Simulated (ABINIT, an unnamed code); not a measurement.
Planning a run of ABINIT 10.8.3 on KRb2InF6 (Fm-3m). The input:

```
acell 3*1.0 Angstrom
rprim 
  -0.000000000000 4.545515000000 4.545515000000
  4.545515000000 -0.000000000000 4.545515000000
  4.545515000000 4.545515000000 -0.000000000000
ntypat 4
znucl 19 37 49 9
natom 10
typat 1 2 2 3 4 4 4 4 4 4
xred 
  0.500000000000 0.500000000000 0.500000000000
  0.250000000000 0.250000000000 0.250000000000
  0.750000000000 0.750000000000 0.750000000000
  0.000000000000 -0.000000000000 -0.000000000000
  0.228000000000 0.228000000000 0.772000000000
  0.772000000000 0.772000000000 0.228000000000
  0.772000000000 0.228000000000 0.228000000000
  0.228000000000 0.772000000000 0.772000000000
  0.228000000000 0.772000000000 0.228000000000
  0.772000000000 0.228000000000 0.772000000000
pp_dirpath "pseudos"
pseudos "K.upf, Rb.upf, In.upf, F.upf"
ecut 36
ngkpt 2 2 2
nshiftk 1
shiftk 0 0 0
kptopt 1
chksymbreak 0
istwfk *1
occopt 1
irdwfk 1
optdriver 3
nband 93
ecuteps 2.8
inclvkb 2
awtr 1
symchi 1
indata_prefix "in"
outdata_prefix "out"
tmpdata_prefix "tmp"
```

```sh
OMP_NUM_THREADS=1 mpirun -n 8 abinit run.abi > log
```

**Question.** How long will it take on 8 MPI ranks of Intel Xeon 6975P-C (Granite Rapids), shared host, and how much memory?

It took 24 s; on shared hardware allow 12 s to 47 s. Peak host memory was 4.1 GiB.

[Paths, hosts, dates, memory and timing lines, banners, echoed tables and standing remarks are left out of the program output.]

[Logs are printed without paths, hosts, clocks, repeated set-up lines and the standing remarks that a program may print on its own settings, such as how far it seeks lower states.]

[Runs of the session that timed out or met a known fault of the program may be left out.]

[Hosts, paths, dates, database ids (printed as entryN), source tags and the programs' standing remarks are cut or masked in the printed files.]

[G0W0 gaps are taken among the corrected bands and points alone; a level outside them can change the order at an edge.]

[Where the unnamed code stands beside ABINIT at settings called matched, ABINIT's density can come from a denser mesh and the files from another edition; pairs whose starting gaps differed by over 0.03 eV were left out, so agreement reads better than it is.]
